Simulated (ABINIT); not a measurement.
# Beyond one shot: Mg2Si (Fm-3m)

Aim: iterate the self-energy on Mg2Si (Fm-3m) and follow the gap from cycle to cycle.

Program: ABINIT 10.8.3. Level of theory: PBE and many-body steps on it, plane waves. Results are calculated unless marked as measured.

## 1. The starting structure

It takes space group Fm-3m (No. 225, cubic). The conventional cell has a = 6.350 Å, b = 6.350 Å, c = 6.350 Å, α = 90.00°, β = 90.00°, γ = 90.00°. Nearest to Mg lie 4 Si at 2.75 Å. Si has 8 Mg at 2.75 Å nearest. Farther neighbours are not listed.

Coordinates:

```cif
data_structure
_symmetry_space_group_name_H-M 'Fm-3m'
_symmetry_Int_Tables_number 225
_cell_length_a 6.3500
_cell_length_b 6.3500
_cell_length_c 6.3500
_cell_angle_alpha 90.000
_cell_angle_beta 90.000
_cell_angle_gamma 90.000
_cell_volume 256.05
loop_
_atom_site_label
_atom_site_type_symbol
_atom_site_symmetry_multiplicity
_atom_site_Wyckoff_symbol
_atom_site_fract_x
_atom_site_fract_y
_atom_site_fract_z
_atom_site_occupancy
Mg1 Mg 8 c 0.25000 0.75000 0.75000 1
Si1 Si 4 a 0.00000 0.00000 0.00000 1
```

The cell and positions come from the Crystallography Open Database and are kept as given unless a step says otherwise.

## 2. Empty states on the mesh, 4×4×4 mesh, 254 bands

This step: ABINIT 10.8.3; DFT, PBE, plane waves, norm-conserving pseudopotentials.

The sums over transitions need many empty states on a uniform mesh; this step solves for them.

The input, run.abi:

```
acell 3*1.0 Angstrom
rprim 
  -0.000000000000 3.175000000000 3.175000000000
  3.175000000000 -0.000000000000 3.175000000000
  3.175000000000 3.175000000000 -0.000000000000
ntypat 2
znucl 12 14
natom 3
typat 1 1 2
xred 
  0.250000000000 0.250000000000 0.250000000000
  0.750000000000 0.750000000000 0.750000000000
  0.000000000000 0.000000000000 0.000000000000
pp_dirpath "pseudos"
pseudos "Mg.upf, Si.upf"
ecut 38
ngkpt 4 4 4
nshiftk 1
shiftk 0 0 0
kptopt 1
chksymbreak 0
irdden 1
istwfk *1
nband 254
prtvol 0
optdriver 6
gwr_task "HDIAGO"
paral_kgb 0
occopt 1
indata_prefix "in"
outdata_prefix "out"
tmpdata_prefix "tmp"
```

Started as:

```sh
> OMP_NUM_THREADS=1 mpirun -n 4 abinit run.abi > log
```

The program printed:

```text
.Version 10.8.3 of ABINIT. v10.8.2 released Aug 2026.

 Symmetries : space group Fm -3 m (#225); Bravais cF (face-center cubic)
[... echo of the input left out ...]
== DATASET  1 ==================================================================
-   mpi_nproc: 4, omp_nthreads: 1 (-1 if OMP is not activated)

--- !DatasetInfo
iteration_state: {dtset: 1, }
dimensions: {natom: 3, nkpt: 8, mband: 254, nsppol: 1, nspinor: 1, nspden: 1, mpw: 4909, }
cutoff_energies: {ecut:  38.0, pawecutdg:  -1.0, }
[...]
Indirect band gap semiconductor
 Fundamental gap:     0.203 (eV)
   VBM:     4.112 (eV) at k: [ 0.0000E+00,  0.0000E+00,  0.0000E+00]
   CBM:     4.315 (eV) at k: [ 5.0000E-01,  5.0000E-01,  0.0000E+00]
 Direct gap:         1.861 (eV) at k: [ 0.0000E+00,  0.0000E+00,  0.0000E+00]

== END DATASET(S) ==============================================================
================================================================================

 -outvars: echo values of variables after computation  --------
           etotal      0.0000000000E+00
            nband         254
             nkpt           8
          spgroup         225
 [... the other variables as echoed above ...]

 Calculation completed.
```

Run time: 2.5 min. Hardware: 4 MPI ranks of Arm Neoverse V1, shared host; peak memory 5.3 GiB.

This step gave:

```
gap                                                           : 0.2028 eV
k of the valence top                                          : 0, 0, 0
k of the conduction bottom                                    : 0.5, 0.5, 0
least direct gap                                              : 1.861 eV
k points computed                                             : 8
lowest point of the top converged band, above the valence top : 125.2085 eV
```

On this mesh the gap is 0.203 eV.

The density comes from a self-consistent run that is not shown.

## 3. Screening, 4×4×4 mesh, 246 bands, screening to 195.9 eV

The RPA dielectric matrix is built and inverted for each q.

This step: RPA screening on PBE, plane waves, norm-conserving pseudopotentials.

Edit run.abi of step 2 so:

```diff
@@ -21,10 +21,11 @@
 chksymbreak 0
-irdden 1
 istwfk *1
-nband 254
-prtvol 0
-optdriver 6
-gwr_task "HDIAGO"
-paral_kgb 0
 occopt 1
+irdwfk 1
+optdriver 3
+nband 246
+ecuteps 7.2
+inclvkb 2
+awtr 1
+symchi 1
 indata_prefix "in"
```

The program printed:

```text
.Version 10.8.3 of ABINIT. v10.8.2 released Aug 2026.

 Symmetries : space group Fm -3 m (#225); Bravais cF (face-center cubic)
[... echo of the input left out ...]
== DATASET  1 ==================================================================
-   mpi_nproc: 4, omp_nthreads: 1 (-1 if OMP is not activated)

--- !DatasetInfo
iteration_state: {dtset: 1, }
dimensions: {natom: 3, nkpt: 8, mband: 246, nsppol: 1, nspinor: 1, nspden: 1, mpw: 4909, }
cutoff_energies: {ecut:  38.0, pawecutdg:  -1.0, }
electrons: {nelect:   2.40000000E+01, charge:   0.00000000E+00, occopt:   1.00000000E+00, tsmear:   1.00000000E-02, }

 SCREENING: Calculation of the susceptibility and dielectric matrices

 Based on a program developped by R.W. Godby, V. Olevano, G. Onida, and L. Reining.
 Incorporated in ABINIT by V. Olevano, G.-M. Rignanese, and M. Torrent.
.Using double precision arithmetic ; gwpc =  8

[... cell and pseudopotentials left out ...]
--------------------------------------------------------------------------------

 ==== K-mesh for the wavefunctions ====
 Number of points in the irreducible wedge :     8
[... list of points left out ...]
 Together with 48 symmetry operations and time-reversal symmetry
 yields    64 points in the full Brillouin Zone.

 ==== Q-mesh for the screening function ====
 Number of points in the irreducible wedge :     8
[... list of points left out ...]
 Together with 48 symmetry operations and time-reversal symmetry
 yields    64 points in the full Brillouin Zone.

 setmesh: FFT mesh size selected  =    36x   36x   36
          total number of points  =        46656

 vcoul_init : cutoff-mode = AUXILIARY_FUNCTION
 q-points for optical limit:   1
     1)      0.000010    0.000020    0.000030

- screening: taking advantage of time-reversal symmetry
- Maximum band index for partially occupied states nbvw = 12
- Remaining bands to be divided among processors   nbcw = 234
- Number of bands treated by each node ~58

 Number of electrons calculated from density =   24.0000; Expected =   24.0000
 average of density, n =  0.055559
 r_s =    1.6257
 omega_plasma =   22.7370 [eV]

 calculating chi0 at frequencies [eV] :
  1    0.000000E+00    0.000000E+00
  2    0.000000E+00    2.273696E+01

--------------------------------------------------------------------------------
  q-point number  1        q = ( 0.000000, 0.000000, 0.000000) [r.l.u.]
--------------------------------------------------------------------------------
[... chi0 elements left out ...]
 For q-point:  0.000010 0.000020 0.000030
  dielectric constant =  27.7265
  dielectric constant without local fields =  31.6028

  Average fulfillment of the sum rule on Im[epsilon] for q-point    1 :     73.73  [%]
[... wings left out ...]
  q-point number  2        q = ( 0.250000, 0.000000, 0.000000) [r.l.u.]
--------------------------------------------------------------------------------
[... chi0 elements left out ...]
  Average fulfillment of the sum rule on Im[epsilon] for q-point    2 :     79.13  [%]

 [... 6 further q-points ...]
```

Run time: 2.6 min. Hardware: 4 MPI ranks; peak memory 2.2 GiB.

This step gave:

* ε∞ with local fields, on this mesh, along the program's q direction: 27.73
* the same without local fields: 31.60
* plasma frequency: 22.74 eV
* plane waves in the screening matrix: 411

Local fields lower ε∞ by 12 %.

## 4. G0W0

The self-energy is evaluated for the states that the input lists, and the levels follow from it, in one-shot runs by the linearised quasiparticle equation.

This step: G0W0 on PBE, plane waves, norm-conserving pseudopotentials.

Edit run.abi of step 3 so:

```diff
@@ -24,8 +24,17 @@
 irdwfk 1
-optdriver 3
+optdriver 4
 nband 246
+gwcalctyp 0
+ecutsigx 38
+symsigma 1
+nkptgw 2
+kptgw 
+  0.0000000000 0.0000000000 0.0000000000
+  0.5000000000 0.5000000000 0.0000000000
+bdgw 
+  10 16
+  11 14
 ecuteps 7.2
-inclvkb 2
-awtr 1
-symchi 1
+irdscr 1
+ppmodel 1
 indata_prefix "in"
```

The program printed:

```text
.Version 10.8.3 of ABINIT. v10.8.2 released Aug 2026.

 Symmetries : space group Fm -3 m (#225); Bravais cF (face-center cubic)
[... echo of the input left out ...]
== DATASET  1 ==================================================================
-   mpi_nproc: 4, omp_nthreads: 1 (-1 if OMP is not activated)

--- !DatasetInfo
iteration_state: {dtset: 1, }
dimensions: {natom: 3, nkpt: 8, mband: 246, nsppol: 1, nspinor: 1, nspden: 1, mpw: 4909, }
cutoff_energies: {ecut:  38.0, pawecutdg:  -1.0, }
electrons: {nelect:   2.40000000E+01, charge:   0.00000000E+00, occopt:   1.00000000E+00, tsmear:   1.00000000E-02, }

 SIGMA: Calculation of the GW corrections

 Based on a program developped by R.W. Godby, V. Olevano, G. Onida, and L. Reining.
 Incorporated in ABINIT by V. Olevano, G.-M. Rignanese, and M. Torrent.
.Using double precision arithmetic ; gwpc =  8

[... cell and pseudopotentials left out ...]
--------------------------------------------------------------------------------

 ==== K-mesh for the wavefunctions ====
 Number of points in the irreducible wedge :     8
[... list of points left out ...]
 Together with 48 symmetry operations and time-reversal symmetry
 yields    64 points in the full Brillouin Zone.

 ==== Q-mesh for screening function ====
 Number of points in the irreducible wedge :     8
[... list of points left out ...]
 Together with 48 symmetry operations and time-reversal symmetry
 yields    64 points in the full Brillouin Zone.

 vcoul_init : cutoff-mode = AUXILIARY_FUNCTION
 q-points for optical limit:   1
     1)      0.000010    0.000020    0.000030
 setmesh: FFT mesh size selected  =    48x   48x   48
          total number of points  =       110592

 Number of electrons calculated from density =   24.0000; Expected =   24.0000
 average of density, n =  0.055559
 r_s =    1.6257
 omega_plasma =   22.7370 [eV]

 === KS Band Gaps ===
  >>>> For spin  1
   Minimum direct gap =   1.8612 [eV], located at k-point      :   0.0000  0.0000  0.0000
   Fundamental gap    =   0.2028 [eV], Top of valence bands at :   0.0000  0.0000  0.0000
                                       Bottom of conduction at :   0.5000  0.5000  0.0000
 SIGMA fundamental parameters:
 PLASMON POLE MODEL  1
 number of plane-waves for SigmaX                 4909
 number of plane-waves for SigmaC and W            411
 number of plane-waves for wavefunctions          4909
 number of bands                                   246
 number of independent spin polarizations            1
 number of spinorial components                      1
 number of k-points in IBZ                           8
 number of q-points in IBZ                           8
 number of symmetry operations                      48
 number of k-points in BZ                           64
 number of q-points in BZ                           64
 number of frequencies for dSigma/dE                 9
 frequency step for dSigma/dE [eV]                0.25
 number of omega for Sigma on real axis              0
 max omega for Sigma on real axis  [eV]           0.00
 zcut for avoiding poles [eV]                     0.10

 EPSILON^-1 parameters (SCR file):
 dimension of the eps^-1 matrix on file            411
 dimension of the eps^-1 matrix used               411
 number of plane-waves for wavefunctions          4909
 number of bands                                   246
 number of q-points in IBZ                           8
 number of frequencies                               2
 number of real frequencies                          1
 number of imag frequencies                          1

 matrix elements of self-energy operator (all in [eV])

 Perturbative Calculation

--- !SelfEnergy_ee
iteration_state: {dtset: 1, }
kpoint     : [   0.000,    0.000,    0.000, ]
spin       : 1
KS_gap     :    1.861
QP_gap     :    2.344
Delta_QP_KS:    0.483
data: !SigmaeeData |
     Band     E0 <VxcDFT>   SigX SigC(E0)      Z dSigC/dE  Sig(E)    E-E0       E
       10   4.112 -10.076 -11.371   0.473   0.754  -0.326 -10.696  -0.620   3.493
       11   4.112 -10.076 -11.371   0.473   0.754  -0.326 -10.696  -0.620   3.493
       12   4.112 -10.076 -11.371   0.473   0.754  -0.326 -10.696  -0.620   3.493
       13   5.974  -9.239  -5.128  -4.290   0.765  -0.307  -9.376  -0.137   5.837
       14   6.676  -9.526  -5.406  -4.008   0.763  -0.310  -9.440   0.085   6.761
       15   6.676  -9.526  -5.406  -4.008   0.763  -0.310  -9.440   0.085   6.761
       16   6.676  -9.526  -5.406  -4.008   0.763  -0.310  -9.440   0.085   6.761

--- !SelfEnergy_ee
iteration_state: {dtset: 1, }
kpoint     : [   0.500,    0.500,    0.000, ]
spin       : 1
KS_gap     :    2.150
QP_gap     :    2.580
Delta_QP_KS:    0.429
data: !SigmaeeData |
     Band     E0 <VxcDFT>   SigX SigC(E0)      Z dSigC/dE  Sig(E)    E-E0       E
       11   2.165  -9.784 -11.911   1.319   0.744  -0.345 -10.385  -0.601   1.564
       12   2.165  -9.784 -11.911   1.319   0.744  -0.345 -10.385  -0.601   1.564
       13   4.315  -7.735  -4.391  -3.566   0.777  -0.287  -7.907  -0.172   4.144
       14   4.520  -9.451  -5.929  -3.535   0.770  -0.299  -9.461  -0.009   4.510

== END DATASET(S) ==============================================================
================================================================================

 -outvars: echo values of variables after computation  --------
           etotal      0.0000000000E+00
            nband         246
             nkpt           8
          spgroup         225
 [... the other variables as echoed above ...]

 Calculation completed.
```

Elapsed: 58 s, on 4 MPI ranks; peak memory 2.4 GiB; 3.8 min of CPU time.

This step gave:

```
G0W0 gap on the points computed              : 0.6510 eV
starting gap on the mesh                     : 0.2028 eV
k of the valence top                         : 0, 0, 0
k of the conduction bottom                   : 0.5, 0.5, 0
Z at the valence top                         : 0.754
Z at the conduction bottom                   : 0.777
least direct G0W0 gap on the computed points : 2.344 eV
```

The gap on the mesh goes from 0.20 eV to 0.65 eV, a correction of +0.45 eV.

## 5. evGW0, cycle 1

This step: evGW0 on PBE, plane waves, norm-conserving pseudopotentials.

Edit run.abi of step 4 so:

```diff
@@ -26,12 +26,24 @@
 nband 246
-gwcalctyp 0
+gwcalctyp 10
 ecutsigx 38
 symsigma 1
-nkptgw 2
+nkptgw 8
 kptgw 
   0.0000000000 0.0000000000 0.0000000000
+  0.2500000000 0.0000000000 0.0000000000
+  0.5000000000 0.0000000000 0.0000000000
+  0.2500000000 0.2500000000 0.0000000000
+  0.5000000000 0.2500000000 0.0000000000
+  -0.2500000000 0.2500000000 0.0000000000
   0.5000000000 0.5000000000 0.0000000000
+  -0.2500000000 0.5000000000 0.2500000000
 bdgw 
-  10 16
-  11 14
+  9 16
+  9 16
+  9 16
+  9 16
+  9 16
+  9 16
+  9 16
+  9 16
 ecuteps 7.2
```

The program printed:

```text
.Version 10.8.3 of ABINIT. v10.8.2 released Aug 2026.

 Symmetries : space group Fm -3 m (#225); Bravais cF (face-center cubic)
[... echo of the input left out ...]
== DATASET  1 ==================================================================
-   mpi_nproc: 4, omp_nthreads: 1 (-1 if OMP is not activated)

--- !DatasetInfo
iteration_state: {dtset: 1, }
dimensions: {natom: 3, nkpt: 8, mband: 246, nsppol: 1, nspinor: 1, nspden: 1, mpw: 4909, }
cutoff_energies: {ecut:  38.0, pawecutdg:  -1.0, }
electrons: {nelect:   2.40000000E+01, charge:   0.00000000E+00, occopt:   1.00000000E+00, tsmear:   1.00000000E-02, }

 SIGMA: Calculation of the GW corrections

 Based on a program developped by R.W. Godby, V. Olevano, G. Onida, and L. Reining.
 Incorporated in ABINIT by V. Olevano, G.-M. Rignanese, and M. Torrent.
.Using double precision arithmetic ; gwpc =  8

[... cell and pseudopotentials left out ...]
--------------------------------------------------------------------------------

 ==== K-mesh for the wavefunctions ====
 Number of points in the irreducible wedge :     8
[... list of points left out ...]
 Together with 48 symmetry operations and time-reversal symmetry
 yields    64 points in the full Brillouin Zone.

 ==== Q-mesh for screening function ====
 Number of points in the irreducible wedge :     8
[... list of points left out ...]
 Together with 48 symmetry operations and time-reversal symmetry
 yields    64 points in the full Brillouin Zone.

 vcoul_init : cutoff-mode = AUXILIARY_FUNCTION
 q-points for optical limit:   1
     1)      0.000010    0.000020    0.000030
 setmesh: FFT mesh size selected  =    48x   48x   48
          total number of points  =       110592

 Number of electrons calculated from density =   24.0000; Expected =   24.0000
[...]
spin       : 1
KS_gap     :    2.150
QP_gap     :    2.580
Delta_QP_KS:    0.429
data: !SigmaeeData |
     Band     E_DFT   <VxcDFT>   E(N-1)  <Hhartree>   SigX  SigC[E(N-1)]    Z     dSigC/dE  Sig[E(N)]  DeltaE  E(N)_pert E(N)_diago
[...]
--- !SelfEnergy_ee
iteration_state: {dtset: 1, }
kpoint     : [  -0.250,    0.500,    0.250, ]
spin       : 1
KS_gap     :    5.333
QP_gap     :    5.676
Delta_QP_KS:    0.343
data: !SigmaeeData |
     Band     E_DFT   <VxcDFT>   E(N-1)  <Hhartree>   SigX  SigC[E(N-1)]    Z     dSigC/dE  Sig[E(N)]  DeltaE  E(N)_pert E(N)_diago
[...]
15     7.681    -9.751     7.681    17.432    -5.249    -4.487     0.754    -0.327    -9.740     0.011     7.692     7.696
       16     8.014    -8.695     8.014    16.709    -4.033    -4.734     0.754    -0.326    -8.749    -0.054     7.960     7.943

 New Fermi energy :        1.356933E-01 Ha ,    3.692403E+00 eV

 === QP Band Gaps ===
  >>>> For spin  1
   Minimum direct gap =   2.5041 [eV], located at k-point      :   0.0000  0.0000  0.0000
   Fundamental gap    =   0.8039 [eV], Top of valence bands at :   0.0000  0.0000  0.0000
                                       Bottom of conduction at :   0.5000  0.5000  0.0000

 writing QP data on file : out_QPS

 Convergence of QP corrections
 >>>>> For spin  1 <<<<<
.  kptgw no:  1; Maximum DeltaE = ( -10.104  -0.001) for band index:  2
.  kptgw no:  2; Maximum DeltaE = (  -0.620  -0.000) for band index:  2
.  kptgw no:  3; Maximum DeltaE = (  -0.592   0.000) for band index:  3
[...]
.  kptgw no:  7; Maximum DeltaE = (  -0.601   0.002) for band index:  2
.  kptgw no:  8; Maximum DeltaE = (  -0.601   0.000) for band index:  3

== END DATASET(S) ==============================================================
================================================================================

 -outvars: echo values of variables after computation  --------
           etotal      0.0000000000E+00
            nband         246
             nkpt           8
          spgroup         225
 [... the other variables as echoed above ...]

 Calculation completed.
```

Wall time 10 min (4 MPI ranks); peak memory 2.5 GiB.

Numbers from this step:

* quasiparticle gap on the mesh: 0.8040 eV
* gap of the density functional on the mesh: 0.2028 eV
* k of the valence top: 0, 0, 0
* k of the conduction bottom: 0.5, 0.5, 0
* Z at the valence top: 0.754
* Z at the conduction bottom: 0.777
* least direct quasiparticle gap on the computed points: 2.505 eV

Against G0W0 in ABINIT (4×4×4 mesh, 246 bands, screening to 195.9 eV, Godby-Needs plasmon pole), the gap moves by +0.153 eV. This first cycle still uses the starting levels; it takes the full correction, at all points of the mesh, and its linearised value is 0.651 eV.

## 6. evGW0, cycle 2

The corrected levels of the last cycle go back in.

Edit run.abi of step 5 so:

```diff
@@ -51,2 +51,3 @@
 ppmodel 1
+irdqps 1
 indata_prefix "in"
```

The program printed:

```text
.Version 10.8.3 of ABINIT. v10.8.2 released Aug 2026.

 Symmetries : space group Fm -3 m (#225); Bravais cF (face-center cubic)
[... echo of the input left out ...]
== DATASET  1 ==================================================================
-   mpi_nproc: 4, omp_nthreads: 1 (-1 if OMP is not activated)

--- !DatasetInfo
iteration_state: {dtset: 1, }
dimensions: {natom: 3, nkpt: 8, mband: 246, nsppol: 1, nspinor: 1, nspden: 1, mpw: 4909, }
cutoff_energies: {ecut:  38.0, pawecutdg:  -1.0, }
[...]
.  kptgw no:  3; Maximum DeltaE = (  -0.133   0.010) for band index:  1
[...]
.  kptgw no:  7; Maximum DeltaE = (  -0.000   0.003) for band index:  7
.  kptgw no:  8; Maximum DeltaE = (   0.062   0.001) for band index:  2

== END DATASET(S) ==============================================================
================================================================================

 -outvars: echo values of variables after computation  --------
           etotal      0.0000000000E+00
            nband         246
             nkpt           8
          spgroup         225
 [... the other variables as echoed above ...]

 Calculation completed.
```

Run time: 10 min. Hardware: 4 MPI ranks; peak memory 2.5 GiB.

Numbers from this step:

| Property | Result |
| --- | --- |
| quasiparticle gap on the mesh | 0.7030 eV |
| gap of the density functional on the mesh | 0.2028 eV |
| k of the valence top | 0, 0, 0 |
| k of the conduction bottom | 0.5, 0.5, 0 |
| least direct quasiparticle gap on the computed points | 2.409 eV |

Against the cycle before, the gap moves by −0.101 eV.

[end of part 1 of 3]

[Paths, hosts, dates, memory and timing lines, banners, echoed tables and standing remarks are left out of the program output.]

[Logs are printed without paths, hosts, clocks, repeated set-up lines and the standing remarks that a program may print on its own settings, such as how far it seeks lower states.]

[Runs of the session that timed out or met a known fault of the program may be left out.]

[Hosts, paths, dates, database ids (printed as entryN), source tags and the programs' standing remarks are cut or masked in the printed files.]

[G0W0 gaps are taken among the corrected bands and points alone; a level outside them can change the order at an edge.]

[Where the unnamed code stands beside ABINIT at settings called matched, ABINIT's density can come from a denser mesh and the files from another edition; pairs whose starting gaps differed by over 0.03 eV were left out, so agreement reads better than it is.]
